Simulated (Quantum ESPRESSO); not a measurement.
# Simulated XPS, UPS and emission spectra of AgI, part 6 of 14

What would valence photoemission of AgI look like, and what sets its shape? Spin–orbit coupling is left out of the bands throughout.

Quantum ESPRESSO 7.5; DFT, LDA, plane waves, ultrasoft GBRV pseudopotentials, scalar-relativistic.

So far, gap on the k-mesh (eV): step 2 (the base run: self-consistent run) 1.05; step 6 (scale 1.04) 1.05.

The database entry behind the starting cell differs from later determinations by our own check (about 0.3 % short), so it need not match the best structure at ambient conditions.

### 7. Another volume: levels for the DOS

The levels for the density of states are solved on the fixed potential, without another SCF cycle.

nscf.in reads:

```
&control
  calculation = 'nscf'
  prefix = 'pes'
  outdir = './tmp'
  pseudo_dir = './pp'
  verbosity = 'high'
/
&system
  ibrav = 0
  nat = 2
  ntyp = 2
  ecutwfc = 40.0
  ecutrho = 200.0
  occupations = 'smearing'
  nbnd = 21
  smearing = 'fd'
  degauss = 0.00147
/
&electrons
  conv_thr = 1.2e-08
  mixing_beta = 0.5
  electron_maxstep = 120
  diago_full_acc = .true.
/
ATOMIC_SPECIES
I 126.9045 i_lda_v1.uspp.F.UPF
Ag 107.8682 ag_lda_v1.4.uspp.F.UPF
CELL_PARAMETERS angstrom
 0.000000000 3.279090410 3.279090410
 3.279090410 0.000000000 3.279090410
 3.279090410 3.279090410 0.000000000
ATOMIC_POSITIONS crystal
I 0.750000000 0.750000000 0.750000000
Ag 0.000000000 0.000000000 0.000000000
K_POINTS automatic
12 12 12 0 0 0
```

Started as:

```bash
$ OMP_NUM_THREADS=1 mpirun -n 4 pw.x -nk 4 -in nscf.in > nscf.out
```

Log:

```text
[banner, memory and clock lines left out]
Program PWSCF v.7.5 starts

          URL

     Atomic positions and unit cell read from directory:
     ./tmp/pes.save/

     Message from routine setup:
     using ibrav=0 with symmetry is DISCOURAGED, use correct ibrav instead

     G-vector sticks info

     bravais-lattice index     =            0
     lattice parameter (alat)  =       8.7633  a.u.
     unit-cell volume          =     475.8683 (a.u.)^3
     number of atoms/cell      =            2
     number of atomic types    =            2
     number of electrons       =        26.00
     number of Kohn-Sham states=           21
     kinetic-energy cutoff     =      40.0000  Ry
     charge density cutoff     =     200.0000  Ry
     Exchange-correlation=  SLA  PZ   NOGX NOGC
                           (   1   1   0   0   0   0   0)

     celldm(1)=   8.763291  celldm(2)=   0.000000  celldm(3)=   0.000000
     celldm(4)=   0.000000  celldm(5)=   0.000000  celldm(6)=   0.000000

     crystal axes: (cart. coord. in units of alat)
               a(1) = (   0.000000   0.707107   0.707107 )
               a(2) = (   0.707107   0.000000   0.707107 )
               a(3) = (   0.707107   0.707107   0.000000 )

     reciprocal axes: (cart. coord. in units 2 pi/alat)
               b(1) = ( -0.707107  0.707107  0.707107 )
               b(2) = (  0.707107 -0.707107  0.707107 )
               b(3) = (  0.707107  0.707107 -0.707107 )

     PseudoPot. # 1 for I  read from file:
     ./pp/i_lda_v1.uspp.F.UPF
     Pseudo is Ultrasoft + core correction, Zval =  7.0
     Generated by new atomic code, or converted to UPF format
     Using radial grid of  893 points,  6 beta functions with:
                l(1) =   0
                l(2) =   0
                l(3) =   1
                l(4) =   1
                l(5) =   2
                l(6) =   2
     Q(r) pseudized with  8 coefficients,  rinner =    1.500   1.500   1.500
                                                       1.500   1.500

     PseudoPot. # 2 for Ag read from file:
     ./pp/ag_lda_v1.4.uspp.F.UPF
     Pseudo is Ultrasoft + core correction, Zval = 19.0
     Generated by new atomic code, or converted to UPF format
     Using radial grid of  887 points,  6 beta functions with:
                l(1) =   0
                l(2) =   0
                l(3) =   1
                l(4) =   1
                l(5) =   2
                l(6) =   2
     Q(r) pseudized with  6 coefficients,  rinner =    1.300   1.300   1.300
                                                       1.300   1.300

     atomic species   valence    mass     pseudopotential
     I                 7.00   126.90450     I ( 1.00)
     Ag               19.00   107.86820     Ag( 1.00)

     24 Sym. Ops. (no inversion) found

                                    s                        frac. trans.

      isym =  1     identity

 cryst.   s( 1) = (     1          0          0      )
                  (     0          1          0      )
                  (     0          0          1      )

 cart.    s( 1) = (  1.0000000 -0.0000000  0.0000000 )
                  ( -0.0000000  1.0000000  0.0000000 )
                  ( -0.0000000  0.0000000  1.0000000 )

      isym =  2     180 deg rotation - cart. axis [0,0,1]

 cryst.   s( 2) = (     0          1         -1      )
                  (     1          0         -1      )
                  (     0          0         -1      )

 cart.    s( 2) = ( -1.0000000  0.0000000  0.0000000 )
                  (  0.0000000 -1.0000000  0.0000000 )
                  (  0.0000000 -0.0000000  1.0000000 )

      isym =  3     180 deg rotation - cart. axis [0,1,0]

 cryst.   s( 3) = (     0         -1          1      )
                  (     0         -1          0      )
                  (     1         -1          0      )

 cart.    s( 3) = ( -1.0000000 -0.0000000 -0.0000000 )
                  (  0.0000000  1.0000000 -0.0000000 )
                  (  0.0000000  0.0000000 -1.0000000 )

      isym =  4     180 deg rotation - cart. axis [1,0,0]

 cryst.   s( 4) = (    -1          0          0      )
                  (    -1          0          1      )
                  (    -1          1          0      )

 cart.    s( 4) = (  1.0000000  0.0000000 -0.0000000 )
                  ( -0.0000000 -1.0000000 -0.0000000 )
                  ( -0.0000000 -0.0000000 -1.0000000 )

      isym =  5     120 deg rotation - cart. axis [-1,-1,-1]

 cryst.   s( 5) = (     0          0          1      )
[...]
cart.    s( 5) = (  0.0000000  1.0000000 -0.0000000 )
[...]
isym =  6     120 deg rotation - cart. axis [-1,1,1]

 cryst.   s( 6) = (     1         -1          0      )
[...]
cart.    s( 6) = ( -0.0000000 -1.0000000 -0.0000000 )
[...]
isym =  7     120 deg rotation - cart. axis [1,1,-1]

 cryst.   s( 7) = (    -1          1          0      )
[...]
cart.    s( 7) = ( -0.0000000  1.0000000  0.0000000 )
[...]
isym =  8     120 deg rotation - cart. axis [1,-1,1]

 cryst.   s( 8) = (     0          0         -1      )
[...]
cart.    s( 8) = (  0.0000000 -1.0000000  0.0000000 )
[...]
isym =  9     120 deg rotation - cart. axis [1,1,1]

 cryst.   s( 9) = (     0          1          0      )
[...]
cart.    s( 9) = ( -0.0000000  0.0000000  1.0000000 )
[...]
isym = 10     120 deg rotation - cart. axis [-1,1,-1]

 cryst.   s(10) = (    -1          0          1      )
[...]
cart.    s(10) = (  0.0000000 -0.0000000  1.0000000 )
[...]
isym = 11     120 deg rotation - cart. axis [1,-1,-1]

 cryst.   s(11) = (     1          0         -1      )
[...]
cart.    s(11) = (  0.0000000  0.0000000 -1.0000000 )
[...]
isym = 12     120 deg rotation - cart. axis [-1,-1,1]

 cryst.   s(12) = (     0         -1          0      )
[...]
cart.    s(12) = ( -0.0000000 -0.0000000 -1.0000000 )
[...]
isym = 13     inv. 180 deg rotation - cart. axis [1,1,0]

 cryst.   s(13) = (     1          0         -1      )
[...]
cart.    s(13) = (  0.0000000 -1.0000000  0.0000000 )
[...]
isym = 14     inv. 180 deg rotation - cart. axis [1,-1,0]

 cryst.   s(14) = (     0          1          0      )
[...]
cart.    s(14) = ( -0.0000000  1.0000000  0.0000000 )
[...]
isym = 15     inv.  90 deg rotation - cart. axis [0,0,-1]

[...]
0.0000   0.0000   0.0000   0.0000   0.0000

          k = 0.1768 0.1768-0.1768 (  2027 PWs)   bands (ev):

   -85.4398 -49.0176 -49.0173 -49.0173  -7.7444   0.7468   0.8888   0.8888
     1.8967   1.8967   3.1886   4.5283   4.5283   7.2432  10.4081  11.0133
    11.0133  14.0354  14.1030  14.1030  16.7601

     occupation numbers
     1.0000   1.0000   1.0000   1.0000   1.0000   1.0000   1.0000   1.0000
     1.0000   1.0000   1.0000   1.0000   1.0000   0.0000   0.0000   0.0000
     0.0000   0.0000   0.0000   0.0000   0.0000

          k = 0.2357 0.2357-0.2357 (  2030 PWs)   bands (ev):

[...]
11.0762  13.7812  14.4819  14.4819  17.9429

     occupation numbers
[...]
0.0000   0.0000   0.0000   0.0000   0.0000

          k = 0.2946 0.2946-0.2946 (  2039 PWs)   bands (ev):

[...]
11.5178  13.7344  15.1898  15.1898  17.2336

     occupation numbers
[...]
0.0000   0.0000   0.0000   0.0000   0.0000

          k =-0.3536-0.3536 0.3536 (  2036 PWs)   bands (ev):

[...]
11.7774  13.8085  15.7544  15.7544  16.6805

     occupation numbers
[...]
0.0000   0.0000   0.0000   0.0000   0.0000

          k = 0.1179 0.0000-0.0000 (  2033 PWs)   bands (ev):

[...]
10.7480  13.8398  14.1711  15.0301  15.9587

     occupation numbers
[...]
0.0000   0.0000   0.0000   0.0000   0.0000

          k = 0.1768 0.0589-0.0589 (  2031 PWs)   bands (ev):

[...]
occupation numbers
[...]
k = 0.2357 0.1179-0.1179 (  2035 PWs)   bands (ev):

[...]
occupation numbers
[...]
k = 0.2946 0.1768-0.1768 (  2024 PWs)   bands (ev):

[...]
occupation numbers
[...]
k = 0.3536 0.2357-0.2357 (  2031 PWs)   bands (ev):

[...]
occupation numbers
[...]
k =-0.2946-0.4125 0.4125 (  2027 PWs)   bands (ev):

[...]
occupation numbers
[...]
k =-0.2357-0.3536 0.3536 (  2033 PWs)   bands (ev):

[...]
occupation numbers
[...]
k =-0.1768-0.2946 0.2946 (  2030 PWs)   bands (ev):

[...]
occupation numbers
[...]
k =-0.1179-0.2357 0.2357 (  2036 PWs)   bands (ev):

[...]
occupation numbers
[...]
k =-0.0589-0.1768 0.1768 (  2029 PWs)   bands (ev):

[...]
k =-0.0000-0.1179 0.1179 (  2027 PWs)   bands (ev):

[...]
k = 0.2357 0.0000-0.0000 (  2017 PWs)   bands (ev):

[...]
k = 0.2946 0.0589-0.0589 (  2027 PWs)   bands (ev):

[...]
k = 0.3536 0.1179-0.1179 (  2020 PWs)   bands (ev):

[...]
k = 0.4125 0.1768-0.1768 (  2029 PWs)   bands (ev):

[...]
k =-0.2357-0.4714 0.4714 (  2028 PWs)   bands (ev):

[...]
k =-0.1768-0.4125 0.4125 (  2028 PWs)   bands (ev):

[...]
k =-0.1179-0.3536 0.3536 (  2028 PWs)   bands (ev):

[...]
k =-0.0589-0.2946 0.2946 (  2028 PWs)   bands (ev):

[...]
k = 0.0000-0.2357 0.2357 (  2027 PWs)   bands (ev):

[...]
k = 0.3536 0.0000 0.0000 (  2020 PWs)   bands (ev):

[...]
k = 0.4125 0.0589-0.0589 (  2028 PWs)   bands (ev):

[...]
k = 0.4714 0.1179-0.1179 (  2039 PWs)   bands (ev):

[...]
k =-0.1768-0.5303 0.5303 (  2034 PWs)   bands (ev):

[...]
k =-0.1179-0.4714 0.4714 (  2040 PWs)   bands (ev):

[...]
k =-0.0589-0.4125 0.4125 (  2034 PWs)   bands (ev):

[...]
k = 0.0000-0.3536 0.3536 (  2029 PWs)   bands (ev):

[...]
k = 0.4714 0.0000-0.0000 (  2044 PWs)   bands (ev):

[...]
k = 0.5303 0.0589-0.0589 (  2036 PWs)   bands (ev):

[...]
k =-0.1179-0.5893 0.5893 (  2040 PWs)   bands (ev):

[...]
k =-0.0589-0.5303 0.5303 (  2042 PWs)   bands (ev):

[...]
k = 0.5893 0.0000-0.0000 (  2032 PWs)   bands (ev):

[...]
k = 0.0000-0.5893 0.5893 (  2042 PWs)   bands (ev):

[...]
k =-0.7071 0.0000 0.0000 (  2044 PWs)   bands (ev):

[...]
k = 0.2357 0.1179 0.0000 (  2029 PWs)   bands (ev):

[...]
k = 0.2946 0.1768-0.0589 (  2025 PWs)   bands (ev):

[...]
k = 0.3536 0.2357-0.1179 (  2026 PWs)   bands (ev):

[...]
k = 0.3536 0.1179 0.0000 (  2027 PWs)   bands (ev):

[...]
k = 0.4125 0.1768-0.0589 (  2034 PWs)   bands (ev):

[...]
k = 0.0000-0.2357 0.3536 (  2026 PWs)   bands (ev):

[...]
k = 0.4714 0.1179-0.0000 (  2036 PWs)   bands (ev):

[...]
k = 0.0000-0.3536 0.4714 (  2032 PWs)   bands (ev):

[...]
k =-0.1179-0.5893 0.7071 (  2036 PWs)   bands (ev):

[...]
k =-0.0589-0.5303 0.6482 (  2041 PWs)   bands (ev):

[...]
k =-0.0000-0.4714 0.5893 (  2043 PWs)   bands (ev):

[...]
k =-0.7071 0.1179-0.0000 (  2040 PWs)   bands (ev):

[...]
k =-0.2357-0.4714 0.7071 (  2036 PWs)   bands (ev):

[...]
occupation numbers
[...]
k =-0.1768-0.4125 0.6482 (  2033 PWs)   bands (ev):

[...]
occupation numbers
[...]
k =-0.1179-0.3536 0.5893 (  2030 PWs)   bands (ev):

[...]
occupation numbers
[...]
k =-0.1179-0.4714 0.7071 (  2034 PWs)   bands (ev):

[...]
occupation numbers
[...]
k =-0.0589-0.4125 0.6482 (  2037 PWs)   bands (ev):

[...]
12.2401  14.1164  15.9247  16.5863  17.3820

     occupation numbers
[...]
0.0000   0.0000   0.0000   0.0000   0.0000

          k = 0.0000-0.3536 0.5893 (  2038 PWs)   bands (ev):

[...]
12.3664  13.8476  15.4174  17.3091  17.3642

     occupation numbers
[...]
0.0000   0.0000   0.0000   0.0000   0.0000

          k =-0.7071 0.2357 0.0000 (  2030 PWs)   bands (ev):

   -85.4398 -49.0177 -49.0175 -49.0175  -7.5174   0.7166   1.1653   1.2821
     1.8912   2.1296   2.1383   2.9130   3.2742   9.1689   9.3054  11.9928
    12.1470  14.4973  16.4283  16.4398  16.6485

     occupation numbers
     1.0000   1.0000   1.0000   1.0000   1.0000   1.0000   1.0000   1.0000
     1.0000   1.0000   1.0000   1.0000   1.0000   0.0000   0.0000   0.0000
     0.0000   0.0000   0.0000   0.0000   0.0000

          k =-0.7071 0.3536 0.0000 (  2048 PWs)   bands (ev):

   -85.4398 -49.0179 -49.0177 -49.0175  -7.5172   0.8646   1.0437   1.2807
     1.8380   2.1095   2.1887   2.8148   3.2996   9.4329   9.9640  11.0934
    11.8092  14.5720  16.3135  16.5606  16.6409

     occupation numbers
     1.0000   1.0000   1.0000   1.0000   1.0000   1.0000   1.0000   1.0000
     1.0000   1.0000   1.0000   1.0000   1.0000   0.0000   0.0000   0.0000
     0.0000   0.0000   0.0000   0.0000   0.0000

     the Fermi energy is     5.3668 ev
     (compare with:     5.3273 eV, computed in scf)

     XML data file, pseudopotentials, collected wavefunctions

                                        0.00s GPU  (     662 calls)
```

Wall time 9.1 s (4 MPI ranks of Intel Xeon Platinum 8488C (Sapphire Rapids), shared host).

This step gave:

```yaml
fermi_energy: 5.367 eV
```

(Part 6 of 14 ends here.)

[Logs are printed without paths, hosts, clocks, repeated set-up lines and the standing remarks that a program may print on its own settings, such as how far it seeks lower states.]

[Hosts, paths, dates, database ids (printed as entryN), source tags and the programs' standing remarks are cut or masked in the printed files.]

[Maps of the electrostatic potential energy from the unnamed code leave out the sawtooth potential of an applied field or a dipole correction, so their vacuum need not be flat; work functions include it.]

[Peak lists hold at most the 14 tallest peaks of each spectrum; further lines can be left out.]
